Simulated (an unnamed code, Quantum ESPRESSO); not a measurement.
## Quantum ESPRESSO and the unnamed code on the carriers of CsH

Wanted: the same band-edge quantities of CsH from two programs at one cell.

Calculated with Quantum ESPRESSO 7.5 and the unnamed code; DFT LDA, scalar-relativistic, plane waves, GBRV ultrasoft pseudopotentials, in the first sound run; inputs show where later runs differ.

### Step 1. Set-up

It takes space group Pm-3m (No. 221, cubic). Conventional cell: a = 3.630 Å, b = 3.630 Å, c = 3.630 Å, α = 90.00°, β = 90.00°, γ = 90.00°. Nearest to Cs lie 8 H at 3.14 Å. Nearest to H lie 8 Cs at 3.14 Å. Farther neighbours are not listed.

### Step 2. Ground state, Quantum ESPRESSO

The self-consistent density of the unstrained cell, on which its band runs build.

The input, scf.in:

```
 &control
    calculation='scf',
    prefix='x',
    outdir='./tmp',
    pseudo_dir='./pseudo',
    tprnfor=.true.,
    tstress=.true.,
 /
 &system
    ibrav=0,
    nat=2,
    ntyp=2,
    ecutwfc=40.0,
    ecutrho=240.0,
    occupations='fixed',
    nbnd=7,
 /
 &electrons
    conv_thr=1.0d-12,
    mixing_beta=0.7,
    electron_maxstep=100,
 /
ATOMIC_SPECIES
 Cs    132.9055  Cs.upf
 H       1.0080  H.upf
CELL_PARAMETERS angstrom
     3.630002168    0.000000000    0.000000000
     0.000000000    3.630002168    0.000000000
     0.000000000    0.000000000    3.630002168
ATOMIC_POSITIONS crystal
 Cs     0.000000000   0.000000000   0.000000000
 H      0.500000000   0.500000000   0.500000000
K_POINTS automatic
 6 6 6 0 0 0
```

Command:

```console
$ OMP_NUM_THREADS=1 mpirun -n 4 pw.x -nk 4 -in scf.in > scf.out
```

The log of the run:

```text
Program PWSCF v.7.5

     This program is part of the open-source Quantum ESPRESSO suite
     for quantum simulation of materials; please cite
         "P. Giannozzi et al., J. Phys.:Condens. Matter 21 395502 (2009);
         "P. Giannozzi et al., J. Phys.:Condens. Matter 29 465901 (2017);
         "P. Giannozzi et al., J. Chem. Phys. 152 154105 (2020);
     in publications or presentations arising from this work. More details at

     Message from routine setup:
     using ibrav=0 with symmetry is DISCOURAGED, use correct ibrav instead

     G-vector sticks info
     --------------------
     sticks:   dense  smooth     PW     G-vecs:    dense   smooth      PW
     Sum         885     593    185                20341    11067    1935

     Using Slab Decomposition

     bravais-lattice index     =            0
     lattice parameter (alat)  =       6.8597  a.u.
     unit-cell volume          =     322.7879 (a.u.)^3
     number of atoms/cell      =            2
     number of atomic types    =            2
     number of electrons       =        10.00
     number of Kohn-Sham states=            7
     kinetic-energy cutoff     =      40.0000  Ry
     charge density cutoff     =     240.0000  Ry
     scf convergence threshold =      1.0E-12
     mixing beta               =       0.7000
     number of iterations used =            8  plain     mixing
     Exchange-correlation=  SLA  PZ   NOGX NOGC
                           (   1   1   0   0   0   0   0)

     celldm(1)=   6.859710  celldm(2)=   0.000000  celldm(3)=   0.000000
     celldm(4)=   0.000000  celldm(5)=   0.000000  celldm(6)=   0.000000

     crystal axes: (cart. coord. in units of alat)
               a(1) = (   1.000000   0.000000   0.000000 )
               a(2) = (   0.000000   1.000000   0.000000 )
               a(3) = (   0.000000   0.000000   1.000000 )

     reciprocal axes: (cart. coord. in units 2 pi/alat)
               b(1) = (  1.000000  0.000000  0.000000 )
               b(2) = (  0.000000  1.000000  0.000000 )
               b(3) = (  0.000000  0.000000  1.000000 )

     PseudoPot. # 1 for Cs read from file:
     ./pseudo/Cs.upf
     Pseudo is Ultrasoft + core correction, Zval =  9.0
     Using radial grid of  905 points,  6 beta functions with:
                l(1) =   0
                l(2) =   0
                l(3) =   1
                l(4) =   1
                l(5) =   2
                l(6) =   2
     Q(r) pseudized with  6 coefficients,  rinner =    1.500   1.500   1.500
                                                       1.500   1.500

     PseudoPot. # 2 for H  read from file:
     ./pseudo/H.upf
     Pseudo is Ultrasoft, Zval =  1.0
     Using radial grid of  615 points,  2 beta functions with:
                l(1) =   0
                l(2) =   0
     Q(r) pseudized with  8 coefficients,  rinner =    0.700

     atomic species   valence    mass     pseudopotential
     Cs                9.00   132.90550     Cs( 1.00)
     H                 1.00     1.00800     H ( 1.00)

     48 Sym. Ops., with inversion, found

   Cartesian axes

     site n.     atom                  positions (alat units)
         1        Cs     tau(   1) = (   0.0000000   0.0000000   0.0000000  )
         2        H      tau(   2) = (   0.5000000   0.5000000   0.5000000  )

     number of k points=    20
                       cart. coord. in units 2pi/alat
        k(    1) = (   0.0000000   0.0000000   0.0000000), wk =   0.0092593
        k(    2) = (   0.0000000   0.0000000   0.1666667), wk =   0.0555556
        k(    3) = (   0.0000000   0.0000000   0.3333333), wk =   0.0555556
        k(    4) = (   0.0000000   0.0000000  -0.5000000), wk =   0.0277778
        k(    5) = (   0.0000000   0.1666667   0.1666667), wk =   0.1111111
        k(    6) = (   0.0000000   0.1666667   0.3333333), wk =   0.2222222
        k(    7) = (   0.0000000   0.1666667  -0.5000000), wk =   0.1111111
        k(    8) = (   0.0000000   0.3333333   0.3333333), wk =   0.1111111
        k(    9) = (   0.0000000   0.3333333  -0.5000000), wk =   0.1111111
        k(   10) = (   0.0000000  -0.5000000  -0.5000000), wk =   0.0277778
        k(   11) = (   0.1666667   0.1666667   0.1666667), wk =   0.0740741
        k(   12) = (   0.1666667   0.1666667   0.3333333), wk =   0.2222222
        k(   13) = (   0.1666667   0.1666667  -0.5000000), wk =   0.1111111
        k(   14) = (   0.1666667   0.3333333   0.3333333), wk =   0.2222222
        k(   15) = (   0.1666667   0.3333333  -0.5000000), wk =   0.2222222
        k(   16) = (   0.1666667  -0.5000000  -0.5000000), wk =   0.0555556
        k(   17) = (   0.3333333   0.3333333   0.3333333), wk =   0.0740741
        k(   18) = (   0.3333333   0.3333333  -0.5000000), wk =   0.1111111
        k(   19) = (   0.3333333  -0.5000000  -0.5000000), wk =   0.0555556
        k(   20) = (  -0.5000000  -0.5000000  -0.5000000), wk =   0.0092593

     Dense  grid:    20341 G-vectors     FFT dimensions: (  36,  36,  36)

     Smooth grid:    11067 G-vectors     FFT dimensions: (  27,  27,  27)

     Initial potential from superposition of free atoms

     starting charge       9.9682, renormalised to      10.0000
     Starting wfcs are   14 randomized atomic wfcs

     per-process dynamical memory:    18.0 Mb

     Self-consistent Calculation

     iteration #  1     ecut=    40.00 Ry     beta= 0.70
     Davidson diagonalization with overlap
     ethr =  1.00E-02,  avg # of iterations =  2.5

     total energy              =     -64.17415758 Ry
     estimated scf accuracy    <       0.13990196 Ry

     iteration #  2     ecut=    40.00 Ry     beta= 0.70
     Davidson diagonalization with overlap
     ethr =  1.40E-03,  avg # of iterations =  2.5

     total energy              =     -64.21172075 Ry
     estimated scf accuracy    <       0.01126699 Ry

     iteration #  3     ecut=    40.00 Ry     beta= 0.70
     Davidson diagonalization with overlap
     ethr =  1.13E-04,  avg # of iterations =  2.2

     total energy              =     -64.21348728 Ry
     estimated scf accuracy    <       0.00019075 Ry

     iteration #  4     ecut=    40.00 Ry     beta= 0.70
     Davidson diagonalization with overlap
     ethr =  1.91E-06,  avg # of iterations =  4.9

     total energy              =     -64.21355920 Ry
     estimated scf accuracy    <       0.00005788 Ry

     iteration #  5     ecut=    40.00 Ry     beta= 0.70
     Davidson diagonalization with overlap
     ethr =  5.79E-07,  avg # of iterations =  2.6

     total energy              =     -64.21357335 Ry
     estimated scf accuracy    <       0.00000046 Ry

     iteration #  6     ecut=    40.00 Ry     beta= 0.70
     Davidson diagonalization with overlap
     ethr =  4.62E-09,  avg # of iterations =  5.7

     total energy              =     -64.21357488 Ry
     estimated scf accuracy    <       0.00000007 Ry

     iteration #  7     ecut=    40.00 Ry     beta= 0.70
     Davidson diagonalization with overlap
     ethr =  7.22E-10,  avg # of iterations =  2.4

     total energy              =     -64.21357489 Ry
     estimated scf accuracy    <          3.6E-09 Ry

     iteration #  8     ecut=    40.00 Ry     beta= 0.70
     Davidson diagonalization with overlap
     ethr =  3.64E-11,  avg # of iterations =  3.8

     total energy              =     -64.21357489 Ry
     estimated scf accuracy    <          4.6E-10 Ry

     iteration #  9     ecut=    40.00 Ry     beta= 0.70
     Davidson diagonalization with overlap
     ethr =  4.64E-12,  avg # of iterations =  2.9

     total energy              =     -64.21357489 Ry
     estimated scf accuracy    <          9.9E-12 Ry

     iteration # 10     ecut=    40.00 Ry     beta= 0.70
     Davidson diagonalization with overlap
     ethr =  1.00E-13,  avg # of iterations =  4.3

     total energy              =     -64.21357489 Ry
     estimated scf accuracy    <          2.1E-12 Ry

     iteration # 11     ecut=    40.00 Ry     beta= 0.70
     Davidson diagonalization with overlap
     ethr =  1.00E-13,  avg # of iterations =  1.4

     End of self-consistent calculation

          k = 0.0000 0.0000 0.0000 (  1357 PWs)   bands (ev):

   -16.4097  -2.0682  -2.0682  -2.0682   3.2509   8.5542   8.5542

          k = 0.0000 0.0000 0.1667 (  1362 PWs)   bands (ev):

   -16.3472  -2.7496  -2.0103  -2.0103   3.7763   8.7401   9.2235

          k = 0.0000 0.0000 0.3333 (  1366 PWs)   bands (ev):

   -16.2170  -3.8200  -1.8905  -1.8905   4.7533   8.9318   9.1916

          k = 0.0000 0.0000-0.5000 (  1406 PWs)   bands (ev):

   -16.1489  -4.2724  -1.8284  -1.8284   5.3969   8.1102   9.4825

          k = 0.0000 0.1667 0.1667 (  1366 PWs)   bands (ev):

   -16.2855  -2.7463  -2.5870  -1.9536   4.1709   9.0550   9.8291

          k = 0.0000 0.1667 0.3333 (  1370 PWs)   bands (ev):

   -16.1570  -3.7193  -2.4918  -1.8365   4.7613   8.9664  10.1960

          k = 0.0000 0.1667-0.5000 (  1386 PWs)   bands (ev):

   -16.0899  -4.1624  -2.4059  -1.7759   5.0165   8.7248  10.3222

          k = 0.0000 0.3333 0.3333 (  1380 PWs)   bands (ev):

   -16.0322  -3.5514  -3.4322  -1.7253   4.4673   9.1516  11.6301

          k = 0.0000 0.3333-0.5000 (  1370 PWs)   bands (ev):

   -15.9671  -3.9227  -3.3705  -1.6679   4.2285   9.5278  11.3627

          k = 0.0000-0.5000-0.5000 (  1372 PWs)   bands (ev):

   -15.9031  -3.7909  -3.7909  -1.6122   3.8317  10.0010  12.3211

          k = 0.1667 0.1667 0.1667 (  1376 PWs)   bands (ev):

   -16.2246  -2.7253  -2.5204  -2.5204   4.4470   9.9498   9.9498

          k = 0.1667 0.1667 0.3333 (  1373 PWs)   bands (ev):

   -16.0976  -3.6232  -2.4666  -2.3816   4.7671   9.8792  10.1258

          k = 0.1667 0.1667-0.5000 (  1394 PWs)   bands (ev):

   -16.0314  -4.0582  -2.3757  -2.3091   4.8551   9.5615   9.9944

          k = 0.1667 0.3333 0.3333 (  1387 PWs)   bands (ev):

   -15.9741  -3.4621  -3.3548  -2.2824   4.5638   9.5849  10.5891

          k = 0.1667 0.3333-0.5000 (  1380 PWs)   bands (ev):

   -15.9097  -3.8328  -3.2946  -2.2102   4.3824   9.6392  10.1649

          k = 0.1667-0.5000-0.5000 (  1388 PWs)   bands (ev):

   -15.8464  -3.7098  -3.7098  -2.1428   4.0879  10.1826  10.1826

          k = 0.3333 0.3333 0.3333 (  1409 PWs)   bands (ev):

   -15.8534  -3.3003  -3.1919  -3.1919   4.6811   8.9761   8.9761

          k = 0.3333 0.3333-0.5000 (  1388 PWs)   bands (ev):

   -15.7905  -3.6412  -3.1598  -3.1059   4.6816   8.3807   9.0047

          k = 0.3333-0.5000-0.5000 (  1388 PWs)   bands (ev):

   -15.7285  -3.5386  -3.5386  -3.0481   4.7918   8.4456   8.4456

          k =-0.5000-0.5000-0.5000 (  1376 PWs)   bands (ev):

   -15.6672  -3.4478  -3.4478  -3.4478   5.3968   7.8230   7.8230

     highest occupied, lowest unoccupied level (ev):     5.3969    7.8230

!    total energy              =     -64.21357489 Ry
     estimated scf accuracy    <          1.1E-13 Ry

     The total energy is the sum of the following terms:
     one-electron contribution =      -2.18919235 Ry
     hartree contribution      =       4.88920322 Ry
     xc contribution           =     -30.89263978 Ry
     ewald contribution        =     -36.02094598 Ry

     convergence has been achieved in  11 iterations

     Forces acting on atoms (cartesian axes, Ry/au):

     atom    1 type  1   force =     0.00000000    0.00000000    0.00000000
     atom    2 type  2   force =     0.00000000    0.00000000    0.00000000

     Total force =     0.000000     Total SCF correction =     0.000000

     Computing stress (Cartesian axis) and pressure

          total   stress  (Ry/bohr**3)                   (kbar)     P=        0.01
   0.00000004   0.00000000   0.00000000            0.01        0.00        0.00
   0.00000000   0.00000004   0.00000000            0.00        0.01        0.00
   0.00000000   0.00000000   0.00000004            0.00        0.00        0.01

     Writing all to output data dir ./tmp/x.save/ :
     XML data file, charge density, pseudopotentials, collected wavefunctions

   JOB DONE.
```

The job ended after 2.2 s (4 MPI ranks of Arm Neoverse V1, shared host; peak memory 0.08 GiB; 8.6 s of CPU time).

A gap read on the k-mesh alone can miss the band edges.

This step gave:

```yaml
free_energy: -873.6702 eV
energy_per_atom: -436.8351 eV
volume_per_atom: 23.92 Å³
pressure: 0.001 GPa
gap_on_the_ground_state_mesh: 2.426 eV
```

At this level the gap is 2.43 eV on the k-mesh of the self-consistent run, which can miss the band edges.

[end of part 1 of 5]

[Launcher and loader lines and one remark on files are left out of these logs.]

[Logs are printed without paths, hosts, clocks, repeated set-up lines and the standing remarks that a program may print on its own settings, such as how far it seeks lower states.]

[Hosts, paths, dates, database ids (printed as entryN), source tags and the programs' standing remarks are cut or masked in the printed files.]
